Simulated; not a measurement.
Entries from a set of simulations; values are calculated unless marked as measured.

**Angle-resolved view of monolayer TlF**

The cell holds 8 atoms: 4 Tl and 4 F. Cell: a = 5.185 Å, b = 5.192 Å, c = 18.124 Å, α = 90.0°, β = 90.0°, γ = 90.0°. It derives from TlF. How the cell was made: sheets cut from a layered crystal; 1 sheet.; then relaxed. Regions: L1, 4 atoms (2 F and 2 Tl); L2, 2 atoms (2 F); L3, 2 atoms (2 Tl). Vacuum lies along c.

| Item | Value |
| --- | --- |
| method | DFT, LDA, plane-wave PAW, default files, scalar-relativistic |
| program | unnamed code |
| settings of one run | cutoff 420 eV, 6×6×1 k-mesh, Fermi-Dirac occupations, smearing width 0.02 eV, photon energies (21.2, 40.8, 60, 1486.7, 5414.7) eV, gaussian fwhm 0.15 eV, lorentzian fwhm at zero 0.05 eV, lorentzian slope 0.08 eV per eV, sample temperature 77 K, light unpolarised, analyser angle 60 deg from the beam (unpolarised) or the polarisation (linear), emission gaussian fwhm 0.3 eV, emission angle 45 deg from the normal, DOS method Gaussian, spectral half width 0.05 eV, supercell matrix ([1, 0, 0], [0, 1, 0], [0, 0, 1]), primitive lattice ([5.1848, 0.0, 0.0], [0.0, 5.1916, 0.0], [0.0, 0.0, 18.124005]) Å, paw, dipole on |
| cost | 4 runs, 56 s in all on 4 threads of AMD EPYC 9R14 (Zen 4), shared host (the runs of this entry) |
| notes | The program’s warnings: gradients without spin orbit and xc potential rough in thin density. Spin–orbit coupling is left out, which matters for the heavy atoms here. The affinity uses the Kohn–Sham gap, which is too small, so the true affinity is lower and the true ionisation potential usually higher. |
| ionisation potential | 6.09 eV |
| electron affinity (Kohn–Sham) | 2.65 eV |
| Tl 5d centre of the filled part above −10 eV, from the plotted curve, layer 3 | -8.49 eV |
| Tl 5d centre of the filled part above −10 eV, from the plotted curve, layer 1 | -8.49 eV |

The valence top of monolayer TlF lies 6.09 eV below the vacuum and the lowest empty level 2.65 eV. The gap on the path is nearly direct (the least direct gap, at a point between Y and S, is within 0.03 eV).

[Hosts, paths, dates, database ids (printed as entryN), source tags and the programs' standing remarks are cut or masked in the printed files.]

[Maps of the electrostatic potential energy from the program leave out the sawtooth potential of an applied field or a dipole correction, so their vacuum need not be flat; work functions include it.]
